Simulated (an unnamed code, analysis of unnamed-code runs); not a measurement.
# Charge state 0 of Ga_i (6-fold void) in GaN (F-43m), part 2 of 3

One charge state (0) of a self-interstitial in GaN (F-43m), run in a cell of 54 host atoms with 1 Ga put in.

unnamed code; plane-wave PAW DFT, PBE; relaxation and single points of a defect supercell.

So far: Starting point; Geometry, PBE.

## 3. Single point on the relaxed structure

Level of this step: plane-wave PAW DFT, PBE; single point of a neutral defect supercell on the structure relaxed with PBE; PAW set soft_1 (unnamed code).

Defect states can disperse in a cell of this size, so the energy is taken again at a 2×2×2 shifted mesh, on the relaxed structure. This run also reports how far each state near the gap is spread, and the spin density at the nuclei.

The sampling is now a 2×2×2 shifted mesh.

The input, q0_M1.point/input.yaml:

```yaml
crystal:
  checkpoint: "../q0_M1.relax_smeared.run"
  host: checkpoint
basis:
  ecutwfc: 420
  xc_grid: 2
hamiltonian:
  xc: pbe
  pseudopotentials: { kind: paw, paw: { folder: soft_1 } }
kpoints:
  mp_grid: { grid: [2, 2, 2], shift: [0.5, 0.5, 0.5] }
magnetization:
  spin_polarized: true
  initial_magnetization: 1
  spin_locking: { lock_magnetization: hard }
scf:
  occupations: { method: fermi_dirac, width: 0.01 }
  max_iter: 100
output:
  forces: true
  eigenvalues: true
  charged_corrections:
    epsilon: 6.0
    static_epsilon: 10.56
    defect_position: [0.208333, 0.875, 0.708333]
  eigenstates: { localisation: true }
  populations: true
  efg: {}
  band_densities: [{ bands: [v1, v1] }, { bands: [c1, c1] }]
  write_density: true
  write_potential: true
  volumetric_format: npy
  elf: true
checkpoint:
  read: "../q0_M1.relax_smeared.run"
  write: "../q0_M1.point.run"
  compress: false
  write_wavefunctions: false
  write_every: 100000
```

Command:

```bash
> dft run input.yaml --threads 4 --pin off --max-ram 7536MiB --backend cpu --events-out ev --progress --plain --runs-dir out
```

Numbers of over 12 decimals in the logs are rounded to 6 here.

The program printed:

```text
[...]
crystal.checkpoint: the structure is that of <dir>, a `relax` run, at its step 16: its result, under pbe at a charge of 0 e; 55 atoms read, 0 with a starting moment; crystal.structure_sha256 for this input is
[...]
Crystal: 55 atoms, lattice volume = 635.339 Å³
Basis set: ecut = 420 eV, 12387 PW (Γ), exchange–correlation on 144×144×144 points (8 copies of the dense FFT grid, shifted against one another)
Bands: 305, of which v1, the nominal top of the filled ones, is band 250 counted from 1 (249 counted from 0)
Symmetry: 1 space group operations
[...]
k-points: 4 of 8 (time reversal used)
[...]
Stability of the state it starts from, as read at its close in the collinear treatment: not read negative (Ritz values of 1 − χ₀K, real part plus size of imaginary part, from 1.0 to 1.4, by its mixing steps under no symmetry); [...]
Starting moments: Σ|m| = 1 μB on 55 of 55 sites; this step starts from the density that it was given
[...]
iter 1 solved again at ethr=2.70e-4 eV; its pass at ethr=3.10e-3 eV (dr2=1.35e0 eV) is discarded
[...]
SCF iter  11: F=-116307.380014 eV  HF=-116307.380014 eV  |F-HF|=2.30e-9  |Δ(HF+E_count)|=   1.78e-8  Δρ=6.43e-7 (↑6.43e-7 ↓5.86e-7)  dr2=8.30e-9  dr2_m=1.55e-10  M=1.000 μB ∫|m|=1.038 μB  ethr=6.14e-12  ⟨swp⟩=6.5  Hψ=12288  notcnv=0
SCF 1 converged in 11 iterations: F = -116307.380014 eV  dr2 = 8.30e-9
[...]
SCF converged after 11 iterations
[...]
Magnetization: 1.0000 μB (250.0000 up, 249.0000 down)
Absolute magnetization: 1.0291 μB (∫|ρ↑−ρ↓|, with the PAW one-centre terms)
[...]
Per-site moments (μB) at R_I (Å): [(0.00246309, 0.789877), (0.00878928, 0.791746), (0.00238949, 0.809491), [... 52 left out ...]
Free energy (F): -116307.380014 eV
[...]
Internal energy: -116307.380014 eV  (E = F + TS)
E sigma→0 (E₀):  -116307.380014 eV
Entropy (-TS):   -0.000000 eV (-0.000 meV/atom)
Fermi energy:    12.651818 (↑ 12.833137, ↓ 12.470234) eV
[...]
--- Forces (eV/Å), atoms counted from 1 ---
  atom   1  Ga    -0.08854850    -0.01977053    -0.01969348
  atom   2  N      0.08082295     0.11718869     0.11706892
  [... 2 atoms left out ...]
  atom   5  Ga    -0.19437406     0.37177515    -0.10003325
  atom   6  N      0.56698774    -0.31100002     0.36008949
  [... 7 atoms left out ...]
  atom  14  N      0.57097594     0.36447803    -0.31453770
  [... 3 atoms left out ...]
  atom  18  N     -0.10538695    -0.73762678    -0.73829509
  [... 2 atoms left out ...]
  atom  21  Ga     0.02133217     0.23625237    -0.20446289
  [... 1 atom left out ...]
  atom  23  Ga    -0.15198904     0.06497966    -0.27272193
  [... 10 atoms left out ...]
  atom  34  N     -0.40443981    -0.21677559     0.31974077
  atom  35  Ga     0.83390207     0.14590296     0.14557018
  atom  36  N     -0.11875944     0.41256993     0.41167968
  [... 18 atoms left out ...]
  atom  55  Ga    -1.03498815     0.07181361     0.07691382
  max |Σ_I F_I| component: 8.37e-6 eV/Å
--- PAW observables at the nuclei: V_zz in 10²¹ V/m², potentials from the cell's mean, atoms counted from 1 ---
  [... 8 lines on atoms farther from the defect left out ...]
  atom   5  Ga V_zz =    -7.815082   η = 0.8166   by run symmetry: allowed
            electrostatic potential = -4134.332339 V   contact ρ = 191516.885357 e/Å³   contact ρ_s (e/Å³): all electrons +0.237557, valence +0.236357
  atom   6  N  V_zz =    +1.506103   η = 0.5025   by run symmetry: allowed
[...]
atom  14  N  V_zz =    +1.505415   η = 0.5018   by run symmetry: allowed
[...]
atom  18  N  V_zz =    -2.569826   η = 0.3780   by run symmetry: allowed
[...]
atom  21  Ga V_zz =    -0.692409   η = 0.7902   by run symmetry: allowed
[...]
atom  23  Ga V_zz =    -9.771261   η = 0.9305   by run symmetry: allowed
[...]
atom  34  N  V_zz =    -1.617119   η = 0.9042   by run symmetry: allowed
[...]
atom  35  Ga V_zz =   +12.507129   η = 0.1698   by run symmetry: allowed
[...]
atom  36  N  V_zz =    -6.268650   η = 0.0081   by run symmetry: allowed
[...]
atom  55  Ga V_zz =    +7.115480   η = 0.3546   by run symmetry: allowed
[...]
--- Band table (eV; the first three rows and the last of 8) ---
[...]
[... further k-points left out ...]
--- Löwdin populations: 55 sites ---
  site symbol       q [e]    m [muB]
     0     Ga     12.2317     0.0197
     1      N      5.7546     0.0109
  [... 2 atoms left out ...]
     4     Ga     12.2273     0.0107
     5      N      5.7502     0.0233
  [... 7 atoms left out ...]
    13      N      5.7502     0.0233
  [... 3 atoms left out ...]
    17      N      5.7695     0.0715
  [... 2 atoms left out ...]
    20     Ga     12.2082     0.0083
  [... 1 atom left out ...]
    22     Ga     12.2192     0.0141
  [... 10 atoms left out ...]
    33      N      5.7497     0.0202
    34     Ga     12.4114     0.1240
    35      N      5.7893     0.1232
  [... 18 atoms left out ...]
    54     Ga     12.4599     0.0814
  spilling = 0.001599 (of n_electrons = 499.000000)
--- Band densities, each state counted as filled ---
  window                                       electrons  max residual (eV)  cut levels
  bands: [v1, v1]                    1.000000 + 1.000000             4.4e-4           0
  bands: [c1, c1]                    1.000000 + 1.000000             2.9e-4           0
```

Wall time 3.2 min (4 threads of Arm Neoverse V1, shared host); peak memory 4.1 GiB; 12 min of CPU time.

In the SCF lines HF is the Harris–Foulkes energy and dr2 the Hartree energy of the density residual, in eV; the loop may stop once dr2 is under the threshold and the program's other checks hold. Hψ counts applications of the Hamiltonian.

Under PBE at a 2×2×2 shifted mesh the largest force component on this structure is 1.03 eV/Å, so it isn't at rest in these settings.

States next to the filling edge at the first k-point, on the run's own zero (eigenstates.tsv). The participation number counts the atoms that a state is spread over, of 55; bands count from 0.

```
spin  band  energy (eV)  occupation  participation  largest share on  share
down   243        9.025        1.00           34.5               N18   0.05
down   244        9.068        1.00           31.9               N36   0.05
down   245        9.180        1.00            7.3               N36   0.34
down   246        9.466        1.00           34.4               N24   0.04
down   247        9.476        1.00           32.8               N54   0.06
down   248       11.643        1.00           46.1               N36   0.06
down   249       12.602        0.00           10.8               N36   0.18
down   250       13.091        0.00           29.8              Ga15   0.08
down   251       13.295        0.00           34.8              Ga55   0.08
down   252       13.401        0.00           43.0              Ga35   0.07
down   253       13.588        0.00           50.3              Ga17   0.04
  up   244        9.049        1.00           32.2               N36   0.05
  up   245        9.080        1.00           10.0               N36   0.28
  up   246        9.448        1.00           34.2               N24   0.04
  up   247        9.453        1.00           33.2               N54   0.06
  up   248       11.566        1.00           41.0               N36   0.07
  up   249       12.381        1.00           11.5               N36   0.17
  up   250       13.027        0.00           30.5              Ga15   0.07
  up   251       13.216        0.00           33.7              Ga55   0.08
  up   252       13.308        0.00           41.4              Ga35   0.07
  up   253       13.547        0.00           50.8              Ga17   0.04
  up   254       13.713        0.00           47.9              Ga35   0.04
```

Valence electrons by atom (Löwdin), nearest atoms first, with the excess over far atoms of the same element, which can also hold differences between inequivalent host sites (the log counts sites from 0):

```
atom  distance from the centre (Å)  electrons  excess
Ga55                          0.86     12.460   0.232
  N6                          1.75      5.750  -0.004
 Ga5                          2.07     12.227  -0.001
 N18                          2.08      5.770   0.016
Ga35                          2.12     12.411   0.183
Ga23                          2.20     12.219  -0.009
 N36                          2.21      5.789   0.035
 N14                          2.81      5.750  -0.004
```

The largest moments in the atoms' spheres: N36 0.09, N18 0.06, Ga35 0.02, Ga55 0.02, N30 0.02, N34 0.02 μB.

Contact couplings A = (2/3) μ0 ge μB gN μN ρs / (2S h), for each element's most abundant magnetic isotope:

| atom | isotope | distance from the centre (Å) | contact spin density (e/Å³) | A (MHz) |
| --- | --- | --- | --- | --- |
| Ga55 | 69Ga | 0.86 | 1.76 | 279.9 |
| Ga35 | 69Ga | 2.12 | 1.58 | 251.4 |
| Ga15 | 69Ga | 4.90 | 1.04 | 166.6 |
| Ga11 | 69Ga | 3.72 | 1.04 | 166.3 |
| Ga45 | 69Ga | 6.30 | 0.521 | 83.0 |
| Ga3 | 69Ga | 4.40 | 0.494 | 78.8 |
| Ga7 | 69Ga | 5.40 | 0.494 | 78.8 |
| Ga27 | 69Ga | 4.38 | 0.436 | 69.6 |
| Ga39 | 69Ga | 4.39 | 0.407 | 64.9 |
| Ga43 | 69Ga | 5.41 | 0.407 | 64.9 |

Spin density in the ab plane at fractional z = 0.708, through the centre, with atoms of Ga and N within 0.45 Å of it.

Values in units of 1e-2 e/Å³, 13 rows by 16 columns, each cell a mean:
```
0.1 0.1 0.3 0.3 0.2 0.0 0.0 0.1 0.1 0.0 0.0 0.0 0.0 0.0 0.0 0.0
0.1 0.2 0.5 1.3 0.8 0.1 0.4 0.6 0.5 0.1 0.0 0.0 0.0 0.0 0.1 0.2
2.3 3.0 0.7 2.0 3.3 0.8 2.1 3.3 0.7 0.2 0.1 0.2 0.2 0.1 0.2 1.0
1.6 1.9 1.8 0.7 4.1 3.6 0.6 1.5 0.5 0.0 0.0 0.2 0.1 0.2 0.1 0.4
0.1 0.1 0.4 0.2 0.6 2.1 1.7 0.2 0.1 0.0 0.1 0.0 0.0 0.0 0.0 0.1
0.0 0.1 0.4 0.6 0.3 0.2 0.5 0.2 0.1 0.1 0.1 0.0 0.0 0.1 0.0 0.0
0.2 0.2 0.1 0.4 0.4 0.0 0.3 0.3 0.1 0.1 0.1 0.1 0.3 0.1 0.0 0.0
0.2 1.6 0.6 0.1 0.1 0.0 0.9 1.1 0.1 0.1 0.1 0.2 1.4 0.5 0.0 0.1
0.1 0.1 0.3 0.0 0.0 0.1 0.3 0.6 0.1 0.0 0.0 0.0 0.1 0.1 0.0 0.1
0.2 0.3 0.1 0.0 0.0 0.0 0.0 0.1 0.1 0.1 0.0 0.0 0.0 0.0 0.1 0.2
0.1 0.2 0.1 0.2 0.1 0.0 0.2 0.1 0.0 0.0 0.0 0.1 0.1 0.0 0.1 0.0
0.3 2.2 0.9 0.1 0.3 0.1 0.1 0.4 0.1 0.1 0.1 0.2 0.5 0.1 0.1 0.1
0.1 0.4 0.5 0.0 0.1 0.1 0.0 0.1 0.1 0.0 0.0 0.0 0.1 0.1 0.0 0.1
```
Columns run along a (9.6 Å), rows up along b (9.6 Å). Atoms in or near the plane, at fractional coordinates: Ga at (0.98, 0.01), N at (0.09, 0.07), Ga at (0.00, 0.33), N at (0.08, 0.41), Ga at (0.99, 0.66), N at (0.06, 0.75), Ga at (0.35, 0.02), N at (0.42, 0.10), Ga at (0.33, 0.34), N at (0.42, 0.41), Ga at (0.67, 0.00), N at (0.74, 0.09), Ga at (0.66, 0.34), N at (0.75, 0.42) and more.

ELF in the ab plane at fractional z = 0.708, through the centre, with atoms of Ga and N within 0.45 Å of it. It is the smooth field of the valence electrons, not physical close to the nuclei.

Ten even steps from '_' (0.04) to '@' (0.82), each cell a mean:
```
__::--++++++--::..__....::::--::..____..::--==--::..__
..::::::::::::::::::::::::..__..........::........::..
====--::::::::::::==**####++..__..--====--::..__..::==
@@@@##==::------::==%%@@@@%%++....++%%@@@@##--__..==##
@@%%@@%%----====----**@@@@@@%%--..==%%@@%%@@%%--..--%%
@@##**@@##--++****==--##@@@@%%==..::##@@**##@@**::::++
++%%%%@@@@----==++++----##@@##--....--##@@%%@@##::..::
..==##%%%%--::..::----..::++++::..____::**%%%%**::____
__..--==++--::..__..::::....::::..____..::==++==::..__
....................::::..____..........::............
------::____..::::------::..____::--====--::..____..::
%%@@%%**--____::==##%%%%##--..__::++%%@@@@##--..__::++
@@@@%%@@##--..::++%%@@%%@@%%==..::++@@@@%%@@%%--....++
%%@@**##@@**::::--##@@**##@@**::..--##@@**##@@**::..--
==%%%%%%@@##::....--##@@%%@@##::....--##@@%%@@##--....
..--##@@@@##::______--**@@@@##::______--**%%@@##--..__
__..--++**==::..____..::==++==::..____..::==++==::..__
....::::::..........::::................::............
::::::..______..--==++++==..____..--======::______..::
**####**--..__..==%%@@@@@@**::__..**@@@@@@##--..__..==
%%@@@@@@##--..::==%%@@##%%@@++....++@@@@%%@@%%==....==
##@@####@@##::::::++%%%%##@@%%--..--##@@**##@@**::..--
--%%@@##@@%%--......==%%@@@@%%--....--##@@@@@@**::....
..--##@@@@%%==..____..--**##**::______::**%%%%++::____
```
Columns run along a (9.6 Å), rows up along b (9.6 Å). Atoms in or near the plane, at fractional coordinates: Ga at (0.98, 0.01), N at (0.09, 0.07), Ga at (0.00, 0.33), N at (0.08, 0.41), Ga at (0.99, 0.66), N at (0.06, 0.75), Ga at (0.35, 0.02), N at (0.42, 0.10), Ga at (0.33, 0.34), N at (0.42, 0.41), Ga at (0.67, 0.00), N at (0.74, 0.09), Ga at (0.66, 0.34), N at (0.75, 0.42) and more.

(Continued in part 3 of 3.)

[Logs are printed without paths, hosts, clocks, repeated set-up lines and the standing remarks that a program may print on its own settings, such as how far it seeks lower states.]

[Hosts, paths, dates, database ids (printed as entryN), source tags and the programs' standing remarks are cut or masked in the printed files.]

[A defect's name tells the site on which it was built; relaxed atoms can leave that site.]

[For some hosts the program warned that the k-mesh of the response run may be too coarse for force constants and the static dielectric constant; such warnings are not shown here.]
